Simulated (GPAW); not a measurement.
# A GW chain in GPAW: PbI2 (P-3m1)

Aim: the G0W0 gap of PbI2 (P-3m1) on PBE, step by step.

Calculated with GPAW 26.7.0; PBE and many-body steps on it, plane waves.

### Step 1. The structure

It takes space group P-3m1 (No. 164, trigonal). The conventional cell has a = 4.555 Å, b = 4.555 Å, c = 6.977 Å, α = 90.00°, β = 90.00°, γ = 120.00°. Nearest to Pb lie 6 I at 3.21 Å. Nearest to I lie 3 Pb at 3.21 Å. Farther neighbours and most contacts between anions are not listed.

As a file:

```cif
data_structure
_symmetry_space_group_name_H-M 'P 1'
_symmetry_Int_Tables_number 1
_cell_length_a 4.5550
_cell_length_b 4.5550
_cell_length_c 6.9770
_cell_angle_alpha 90.000
_cell_angle_beta 90.000
_cell_angle_gamma 120.000
_cell_volume 125.36
loop_
_atom_site_label
_atom_site_type_symbol
_atom_site_fract_x
_atom_site_fract_y
_atom_site_fract_z
_atom_site_occupancy
Pb1 Pb 0.00000 0.00000 0.00000 1
I2 I 0.33333 0.66667 0.26500 1
I3 I 0.66667 0.33333 0.73500 1
```

The cell and positions come from the Crystallography Open Database and are kept as given unless a step says otherwise. Spin-orbit coupling is left out unless a step names it.

### Step 2. Ground state

This step: GPAW 26.7.0; DFT, PBE, plane waves, PAW.

The ground-state density comes first.

run.py

```python
import json
import numpy as np
from gpaw.mpi import world
from ase import Atoms
from gpaw import GPAW, PW, FermiDirac

atoms = Atoms(['Pb', 'I', 'I'],
    cell=[[4.5550000000, 0.0000000000, 0.0000000000],
      [-2.2775000000, 3.9447457142, 0.0000000000],
      [0.0000000000, 0.0000000000, 6.9770000000]],
    scaled_positions=[[0.0000000000, 0.0000000000, 0.0000000000],
      [0.3333333333, 0.6666666667, 0.2650000000],
      [0.6666666667, 0.3333333333, 0.7350000000]],
    pbc=(True, True, True))
calc = GPAW(mode=PW(450),
    xc='PBE',
    kpts={'size': (6, 6, 4), 'gamma': True},
    occupations=FermiDirac(0.001),
    nbands=-7,
    convergence={'density': 1e-6, 'bands': -3},
    maxiter=100,
    txt='gs.txt')
atoms.calc = calc
res = {'energy': atoms.get_potential_energy()}
kpts = calc.get_ibz_k_points()
res['kpts'] = kpts
res['eigenvalues'] = [calc.get_eigenvalues(kpt=k) for k in range(len(kpts))]
res['n_electrons'] = calc.get_number_of_electrons()
calc.write('gs.gpw')

if world.rank == 0:
    with open('result.json', 'w') as f:
        json.dump(res, f, default=lambda x: x.tolist())
```

Started as:

```sh
$ mpirun -n 4 gpaw python run.py
```

Numbers of over 12 decimals in the logs are rounded to 6 here.

Log:

```text
__  _  _
 | _ |_)|_||  |
 |__||  | ||/\| - 26.7.0

Input parameters:
  mode=PW(ecut=450.000000),
  convergence={'density': 1e-06, 'bands': -3},
  kpts=MonkhorstPack(size=(6, 6, 4), gamma=True),
  maxiter=100,
  nbands=-7,
  occupations=Occupations(name='fermi-dirac', width=0.001, fixmagmom=False),
  xc=XC(name='PBE')
  [... matrices ...]
Diagonalizing LCAO Hamiltonian
Converting LCAO to pw mode

             I

         I

       Pb

Atoms  # Å, Bohr magnetons
|   | symbol |         x |        y |        z |    initial magnetic moments |
| 0 |     Pb |  0.000000 | 0.000000 | 0.000000 | ( 0.0000,  0.0000,  0.0000) |
| 1 |      I | -0.000000 | 2.629830 | 1.848905 | ( 0.0000,  0.0000,  0.0000) |
| 2 |      I |  2.277500 | 1.314915 | 5.128095 | ( 0.0000,  0.0000,  0.0000) |

Unit cell  # Å
| periodic |         x |        y |        z |  lengths |     angles |
|      yes |  4.555000 | 0.000000 | 0.000000 | 4.555000 |  90.000000 |
|      yes | -2.277500 | 3.944746 | 0.000000 | 4.555000 |  90.000000 |
|      yes |  0.000000 | 0.000000 | 6.977000 | 6.977000 | 120.000000 |

Number of symmetries: 12
Symmetry operations  # r_c * U_cc + t_c -> r_c
|    | kind |            matrix            |
|  0 |  σ   |  1, 1, 0,  0,-1, 0,  0, 0, 1 |
|  1 |  S6  |  1, 1, 0, -1, 0, 0,  0, 0,-1 |
|  2 |  E   |  1, 0, 0,  0, 1, 0,  0, 0, 1 |
|  3 |  C2  |  1, 0, 0, -1,-1, 0,  0, 0,-1 |
|  4 |  C2  |  0, 1, 0,  1, 0, 0,  0, 0,-1 |
|  5 |  C3  |  0, 1, 0, -1,-1, 0,  0, 0, 1 |
|  6 |  S6  |  0,-1, 0,  1, 1, 0,  0, 0,-1 |
|  7 |  σ   |  0,-1, 0, -1, 0, 0,  0, 0, 1 |
|  8 |  σ   | -1, 0, 0,  1, 1, 0,  0, 0, 1 |
|  9 |  i   | -1, 0, 0,  0,-1, 0,  0, 0,-1 |
| 10 |  C3  | -1,-1, 0,  1, 0, 0,  0, 0, 1 |
| 11 |  C2  | -1,-1, 0,  0, 1, 0,  0, 0,-1 |

BZ-sampling:
  Number of BZ points: 144
  Number of IBZ points: 24

  Monkhorst-Pack size: [6, 6, 4]
  Monkhorst-Pack shift: [0.083333, 0.083333, 0.125]

K-points  # in reciprocal-cell coordinates
|     |                                coordinates |     weight |
|   0 | (  0.00000000,   0.00000000,   0.00000000) | 0.00694444 |
|   1 | (  0.00000000,   0.00000000,   0.25000000) | 0.01388889 |
|   2 | (  0.00000000,   0.00000000,   0.50000000) | 0.00694444 |
|   3 | (  0.16666667,   0.00000000,  -0.25000000) | 0.04166667 |
|   4 | (  0.16666667,   0.00000000,   0.00000000) | 0.04166667 |
|   5 | (  0.16666667,   0.00000000,   0.25000000) | 0.04166667 |
|   6 | (  0.16666667,   0.00000000,   0.50000000) | 0.04166667 |
|   7 | (  0.33333333,  -0.16666667,   0.00000000) | 0.04166667 |
|   8 | (  0.33333333,  -0.16666667,   0.25000000) | 0.08333333 |
|   9 | (  0.33333333,  -0.16666667,   0.50000000) | 0.04166667 |
| ... |                                            |            |
|  23 | (  0.50000000,   0.50000000,   0.50000000) | 0.02083333 |

Plane wave coefficients: 2742
Cutoff: 450.000000 eV

Spin-components: 1 (collinear spins)
Bands:           21
Projectors:      16
Spin-degeneracy: 2
Datatype:        complex128

  Storage: CPU
  Wave functions: 21_635_712 bytes (5_408_928 per core)
  Projectors: 23_696_256 bytes (5_924_064 per core)
  [... matrices ...]
Parallelization:
  kpt:    4
  domain: 1
  band:   1

Density:
  Valence electrons: 28.0
  Components: 1
  Grid points: [24 24 35]
  Charge: 0.0  # |e|

Potential:
  Grid points: [24 24 35]

species:
  Pb:
    name:    Lead
    Z:       82.0
    valence: 14
    core:    68
    charge:  0.0  # [|e|]
    compensation charges:
      type: gauss
      rc: 0.38  # [Å]
      lmax: 2
    cutoffs:
      filter: 2.36  # [Å]
      core: 2.43  # [Å]
    projectors
    | kind |    occ | energy [eV] | rcut [Å] |
    |   6s |  2.000 |     -11.969 |    1.259 |
    |   6p |  2.000 |      -3.506 |    1.275 |
    |   5d | 10.000 |     -21.211 |    1.217 |
    |    s |        |      15.243 |    1.259 |
    |    p |        |      23.705 |    1.275 |
    |    d |        |       6.001 |    1.217 |

    Using partial waves for Pb as LCAO basis

  I:
    name:    Iodine
    Z:       53.0
    valence: 7
    core:    46
    charge:  0.0  # [|e|]
    compensation charges:
      type: gauss
      rc: 0.37  # [Å]
      lmax: 2
    cutoffs:
      filter: 2.06  # [Å]
      core: 2.90  # [Å]
    projectors
    | kind |    occ | energy [eV] | rcut [Å] |
    |   5s |  2.000 |     -17.382 |    1.164 |
    |   5p |  5.000 |      -7.088 |    1.164 |
    |    s |        |       9.829 |    1.164 |
    |    p |        |      20.123 |    1.164 |
    |    d |        |       0.000 |    1.164 |

    Using partial waves for I as LCAO basis

Reference energy: -954356.054697  # eV

eigensolver:
  PPCG
  Converge bands: -3
  niter=2

density mixing:
  MSR1-Mixer
  Pratt-step length: 0.05
  Maximum mixing coefficient: 0.75
  Old densities: 10
  SVD Regularization: 0.005
  Good broyden scale: 1.0
  Trust region scale: 1.0
  Backstep threshold: 4.0
  History deletion threshold: 6.0
  Fourier metric: weight=20.0, sigma=0.015

occupation numbers:
  Fermi-Dirac:
    width: 0.0010  # eV

poisson solver:
  ecut: 3600.000000  # eV

xc functional:
  name: PBE with 2 nearest neighbor stencil

Initialization done in: 0.935 s

convergence criteria:
- Maximum integral of absolute [dens]ity change: 1e-06 electrons / valence electron
- Maximum [total energy] change in last 3 cyles: 0.0005 eV / valence electron
- Maximum integral of absolute [eigenst]ate change: 4e-08 eV^2 / valence electron
maximum number of iterations: 100

SCF iterations
|iter     |     time |      energy | eigst |  dens |
|iter:   1|  |   -8.882333 | +1.17 |       |
|iter:   2|  |   -8.840514 | -0.12 | -1.37 |
|iter:   3|  |   -8.720081 | -0.98 | -1.42 |
|iter:   4|  |   -8.721297 | -2.60 | -1.91 |
|iter:   5|  |   -8.722310c| -3.95 | -2.39 |
|iter:   6|  |   -8.722326c| -5.30 | -3.36 |
|iter:   7|  |   -8.722328c| -6.46 | -3.82 |
|iter:   8|  |   -8.722329c| -7.25 | -4.21 |
|iter:   9|  |   -8.722329c| -7.58c| -4.69 |
|iter:  10|  |   -8.722329c| -8.27c| -5.61 |
|iter:  11|  |   -8.722329c| -8.61c| -6.13c|

Converged in 11 steps
SCF loop duration: 6.440 s (0.585 s/step)
Energy contributions relative to reference atoms: (reference = -954356.054697)
  [... matrices ...]
Energy contributions:
  Kinetic:          24.680389
  Coulomb:         -24.802916
  Zero:             -0.041166
  External:          0.000000
  Xc:               -8.558636
  Entropy:          -0.000000
  Spinorbit:         0.000000
  ----------------------------
  Free energy:      -8.722329
  Extrapolated:     -8.722329

dipole moment: (-9.638338, -16.694090, -29.526534)  # |e|*Ang

Fermi level: 4.027
Eigenvalues  # (at kpt = [0.000, 0.000, 0.000])
| band index |      eig [eV] | occ [0-2] |
|          0 |       -13.407 |     2.000 |
|        ... |               |           |
|          6 |        -8.756 |     2.000 |
|          7 |        -4.129 |     2.000 |
|          8 |         1.559 |     2.000 |
|          9 |         1.665 |     2.000 |
|         10 |         1.665 |     2.000 |
|         11 |         1.761 |     2.000 |
|         12 |         1.761 |     2.000 |
|         13 |         1.986 |     2.000 |
|         14 |         5.152 |     0.000 |
|         15 |         6.051 |     0.000 |
|         16 |         6.051 |     0.000 |
|         17 |         9.149 |     0.000 |
|         18 |        10.217 |     0.000 |
|         19 |        10.615 |     0.000 |
|         20 |        10.645 |     0.000 |

Gap: 2.196 eV
Transition (v -> c):
  (s=0, k=2, n=13, [0.00, 0.00, 0.50]) -> (s=0, k=2, n=14, [0.00, 0.00, 0.50])
No difference between direct/indirect transitions
# Writing to gs.gpw (mode='')
  [... matrices ...]
```

Run time: 9.1 s. Hardware: 4 MPI ranks of Arm Neoverse V1, shared host; peak memory 0.71 GiB; 36 s of CPU time.

This step gave:

```yaml
total_energy: -8.722 eV
gap: 2.196 eV
k_of_the_valence_top: 0, 0, 0.5
k_of_the_conduction_bottom: 0, 0, 0.5
least_direct_gap: 2.196 eV
```

The gap is direct, at (0.000, 0.000, 0.500).

### Step 3. Bands along the symmetry lines

Levels along a band path, at the cheap level, show where the edges lie and whether the meshes to come will hold them.

run.py

```python
import json
import numpy as np
from gpaw.mpi import world
from gpaw import GPAW

path = [[0.000000, 0.000000, 0.000000],
    [0.062500, 0.000000, 0.000000],
    [0.125000, 0.000000, 0.000000],
    [0.187500, 0.000000, 0.000000],
    [0.250000, 0.000000, 0.000000],
    [0.312500, 0.000000, 0.000000],
    [0.375000, 0.000000, 0.000000],
    [0.437500, 0.000000, 0.000000],
    [0.500000, 0.000000, 0.000000],
    [0.479167, 0.041667, 0.000000],
    [0.458333, 0.083333, 0.000000],
    [0.437500, 0.125000, 0.000000],
    [0.416667, 0.166667, 0.000000],
    [0.395833, 0.208333, 0.000000],
    [0.375000, 0.250000, 0.000000],
    [0.354167, 0.291667, 0.000000],
    [0.333333, 0.333333, 0.000000],
    [0.291667, 0.291667, 0.000000],
    [0.250000, 0.250000, 0.000000],
    [0.208333, 0.208333, 0.000000],
    [0.166667, 0.166667, 0.000000],
    [0.125000, 0.125000, 0.000000],
    [0.083333, 0.083333, 0.000000],
    [0.041667, 0.041667, 0.000000],
    [0.000000, 0.000000, 0.000000],
    [0.000000, 0.000000, 0.062500],
    [0.000000, 0.000000, 0.125000],
    [0.000000, 0.000000, 0.187500],
    [0.000000, 0.000000, 0.250000],
    [0.000000, 0.000000, 0.312500],
    [0.000000, 0.000000, 0.375000],
    [0.000000, 0.000000, 0.437500],
    [0.000000, 0.000000, 0.500000],
    [0.062500, 0.000000, 0.500000],
    [0.125000, 0.000000, 0.500000],
    [0.187500, 0.000000, 0.500000],
    [0.250000, 0.000000, 0.500000],
    [0.312500, 0.000000, 0.500000],
    [0.375000, 0.000000, 0.500000],
    [0.437500, 0.000000, 0.500000],
    [0.500000, 0.000000, 0.500000],
    [0.479167, 0.041667, 0.500000],
    [0.458333, 0.083333, 0.500000],
    [0.437500, 0.125000, 0.500000],
    [0.416667, 0.166667, 0.500000],
    [0.395833, 0.208333, 0.500000],
    [0.375000, 0.250000, 0.500000],
    [0.354167, 0.291667, 0.500000],
    [0.333333, 0.333333, 0.500000],
    [0.291667, 0.291667, 0.500000],
    [0.250000, 0.250000, 0.500000],
    [0.208333, 0.208333, 0.500000],
    [0.166667, 0.166667, 0.500000],
    [0.125000, 0.125000, 0.500000],
    [0.083333, 0.083333, 0.500000],
    [0.041667, 0.041667, 0.500000],
    [0.000000, 0.000000, 0.500000],
    [0.500000, 0.000000, 0.500000],
    [0.500000, 0.000000, 0.437500],
    [0.500000, 0.000000, 0.375000],
    [0.500000, 0.000000, 0.312500],
    [0.500000, 0.000000, 0.250000],
    [0.500000, 0.000000, 0.187500],
    [0.500000, 0.000000, 0.125000],
    [0.500000, 0.000000, 0.062500],
    [0.500000, -0.000000, 0.000000],
    [0.333333, 0.333333, 0.500000],
    [0.333333, 0.333333, 0.437500],
    [0.333333, 0.333333, 0.375000],
    [0.333333, 0.333333, 0.312500],
    [0.333333, 0.333333, 0.250000],
    [0.333333, 0.333333, 0.187500],
    [0.333333, 0.333333, 0.125000],
    [0.333333, 0.333333, 0.062500],
    [0.333333, 0.333333, 0.000000]]
calc = GPAW('gs.gpw').fixed_density(kpts=path,
    symmetry='off',
    nbands=24,
    convergence={'bands': 20},
    txt='bands.txt')
res = {}
kpts = calc.get_ibz_k_points()
res['kpts'] = kpts
res['eigenvalues'] = [calc.get_eigenvalues(kpt=k) for k in range(len(kpts))]
res['n_electrons'] = calc.get_number_of_electrons()

if world.rank == 0:
    with open('result.json', 'w') as f:
        json.dump(res, f, default=lambda x: x.tolist())
```

Started as:

```sh
$ mpirun -n 4 gpaw python run.py
```

Log:

```text
Diagonalizing LCAO Hamiltonian
Converting LCAO to pw mode
convergence criteria:
- Maximum integral of absolute [eigenst]ate change: 4e-08 eV^2 / valence electron
maximum number of iterations: 100

SCF iterations
|iter     |     time |      energy | eigst |  dens |
|iter:   1|  |             | +1.64 |       |
|iter:   2|  |             | +0.45 |       |
|iter:   3|  |             | -0.31 |       |
[...]
|iter:  10|  |             | -6.56 |       |
|iter:  11|  |             | -7.31 |       |
|iter:  12|  |             | -7.75c|       |
SCF steps: 12
  __  _  _
 | _ |_)|_||  |
 |__||  | ||/\| - 26.7.0

Input parameters:
  mode=PW(ecut=450.000000),
  convergence={'bands': 20},
  gpts=array([24, 24, 35]),
  kpts=KPoints(kpts=array([[ 0.      ,  0.      ,  0.      ],
         [ 0.0625  ,  0.      ,  0.      ],
         [ 0.125   ,  0.      ,  0.      ],
         [ 0.1875  ,  0.      ,  0.      ],
[...]
[ 0.479167,  0.041667,  0.      ],
         [ 0.458333,  0.083333,  0.      ],
[...]
[ 0.416667,  0.166667,  0.      ],
[...]
[ 0.5     ,  0.      ,  0.0625  ],
         [ 0.5     , -0.      ,  0.      ],
[...]
[ 0.333333,  0.333333,  0.125   ],
         [ 0.333333,  0.333333,  0.0625  ],
         [ 0.333333,  0.333333,  0.      ]])),
  maxiter=100,
  nbands=24,
  occupations=Occupations(name='fermi-dirac', width=0.001, fixmagmom=False),
  parallel={},
  symmetry=Symmetry(point_group=False, time_reversal=False),
  xc=XC(name='PBE')
  [... matrices ...]
timing:  # [seconds]
  Total: 0.027  # ━━━━━━━━━━━━━━━━━━━━━━━━━━━━━━━━━━━━━━━━━━━━━━━━━━━━━━━━━━━
```

Wall time 25 s (4 MPI ranks); peak memory 0.83 GiB.

This step gave:

- gap: 2.196 eV
- k of the valence top: 0, 0, 0.5
- k of the conduction bottom: 0, 0, 0.5
- least direct gap: 2.196 eV

The gap is 2.196 eV, as in the run before at this level.

Electronic bands along the path, in eV, zero at the top of the highest filled band:

```csv
point,band 11,band 12,band 13,band 14,band 15,band 16,band 17,band 18
Γ,-1.05,-0.96,-0.96,-0.73,2.43,3.33,3.33,6.43
halfway,-1.74,-0.78,-0.75,-0.23,2.81,3.60,3.72,5.84
M,-2.12,-1.59,-0.80,-0.39,2.84,3.67,4.72,5.07
halfway,-2.32,-1.52,-1.33,-0.51,3.57,3.93,4.66,5.54
K,-2.35,-1.64,-1.64,-0.70,4.29,4.29,4.56,6.41
halfway,-1.41,-1.34,-0.76,-0.27,3.31,3.50,3.82,6.13
Γ,-1.05,-0.96,-0.96,-0.73,2.43,3.33,3.33,6.43
halfway,-1.14,-0.85,-0.85,-0.27,2.32,3.24,3.24,6.53
A,-1.19,-0.78,-0.78,0.00,2.20,3.14,3.14,6.42
halfway,-1.58,-1.37,-1.00,-0.44,3.13,3.75,3.99,6.07
L,-1.76,-1.36,-1.17,-0.67,3.21,3.71,4.13,5.80
halfway,-2.23,-0.95,-0.87,-0.39,3.35,3.66,3.94,6.35
H,-2.70,-0.79,-0.79,-0.08,3.35,3.35,4.14,7.05
halfway,-1.80,-1.21,-1.09,-0.22,3.15,3.86,4.03,6.16
A,-1.19,-0.78,-0.78,0.00,2.20,3.14,3.14,6.42
jump to L,-1.76,-1.36,-1.17,-0.67,3.21,3.71,4.13,5.80
halfway,-2.03,-1.15,-0.97,-0.74,3.08,3.90,4.14,5.42
M,-2.12,-1.59,-0.80,-0.39,2.84,3.67,4.72,5.07
jump to H,-2.70,-0.79,-0.79,-0.08,3.35,3.35,4.14,7.05
halfway,-2.55,-1.18,-1.18,-0.38,3.80,3.80,4.35,6.64
K,-2.35,-1.64,-1.64,-0.70,4.29,4.29,4.56,6.41
```

### Step 4. Empty states on the mesh, 3×3×4 mesh, 815 bands

The sums over transitions need many empty states on a uniform mesh; this step solves for them.

run.py

```python
import json
import numpy as np
from gpaw.mpi import world
from gpaw import GPAW

calc = GPAW('gs.gpw').fixed_density(kpts={'size': (3, 3, 4), 'gamma': True},
    parallel={'domain': 1, 'band': 1},
    txt='nscf.txt')
calc.diagonalize_full_hamiltonian(nbands=815)
calc.write('full.gpw', mode='all')
res = {}
kpts = calc.get_ibz_k_points()
res['kpts'] = kpts
res['eigenvalues'] = [calc.get_eigenvalues(kpt=k) for k in range(len(kpts))]
res['n_electrons'] = calc.get_number_of_electrons()

if world.rank == 0:
    with open('result.json', 'w') as f:
        json.dump(res, f, default=lambda x: x.tolist())
```

Started as:

```sh
$ mpirun -n 4 gpaw python run.py
```

Log:

```text
Diagonalizing LCAO Hamiltonian
Converting LCAO to pw mode
convergence criteria:
- Maximum integral of absolute [eigenst]ate change: 4e-08 eV^2 / valence electron
maximum number of iterations: 100

SCF iterations
|iter     |     time |      energy | eigst |  dens |
|iter:   1|  |             | +1.09 |       |
|iter:   2|  |             | -0.02 |       |
|iter:   3|  |             | -1.21 |       |
[...]
|iter:   9|  |             | -6.43 |       |
|iter:  10|  |             | -7.19 |       |
|iter:  11|  |             | -7.81c|       |
SCF steps: 11
  __  _  _
 | _ |_)|_||  |
 |__||  | ||/\| - 26.7.0

Input parameters:
  mode=PW(ecut=450.000000),
  convergence={'density': 1e-06, 'bands': -3},
  gpts=array([24, 24, 35]),
  kpts=MonkhorstPack(size=(3, 3, 4), gamma=True),
  maxiter=100,
  nbands=21,
  occupations=Occupations(name='fermi-dirac', width=0.001, fixmagmom=False),
  parallel={'domain': 1, 'band': 1},
  xc=XC(name='PBE')
Matrix size: 2712x2712
# Writing to full.gpw (mode='all')
  [... matrices ...]

timing:  # [seconds]
  Total: 64.131  # ━━━━━━━━━━━━━━━━━━━━━━━━━━━━━━━━━━━━━━━━━━━━━━━━━━━━━━━━━━
```

Run time: 70 s. Hardware: 4 MPI ranks; peak memory 3.2 GiB.

This step gave:

- gap: 2.196 eV
- k of the valence top: 0, 0, 0.5
- k of the conduction bottom: 0, 0, 0.5
- least direct gap: 2.196 eV
- k points computed: 10
- lowest point of the top converged band, above the valence top: 191.8154 eV

On this mesh the gap is 2.196 eV.

(Continued in part 2 of 2.)

[Paths, hosts, dates, memory and timing lines, banners, echoed tables and standing remarks are left out of the program output.]

[Logs are printed without paths, hosts, clocks, repeated set-up lines and the standing remarks that a program may print on its own settings, such as how far it seeks lower states.]

[Runs of the session that timed out or met a known fault of the program may be left out.]

[Hosts, paths, dates, database ids (printed as entryN), source tags and the programs' standing remarks are cut or masked in the printed files.]
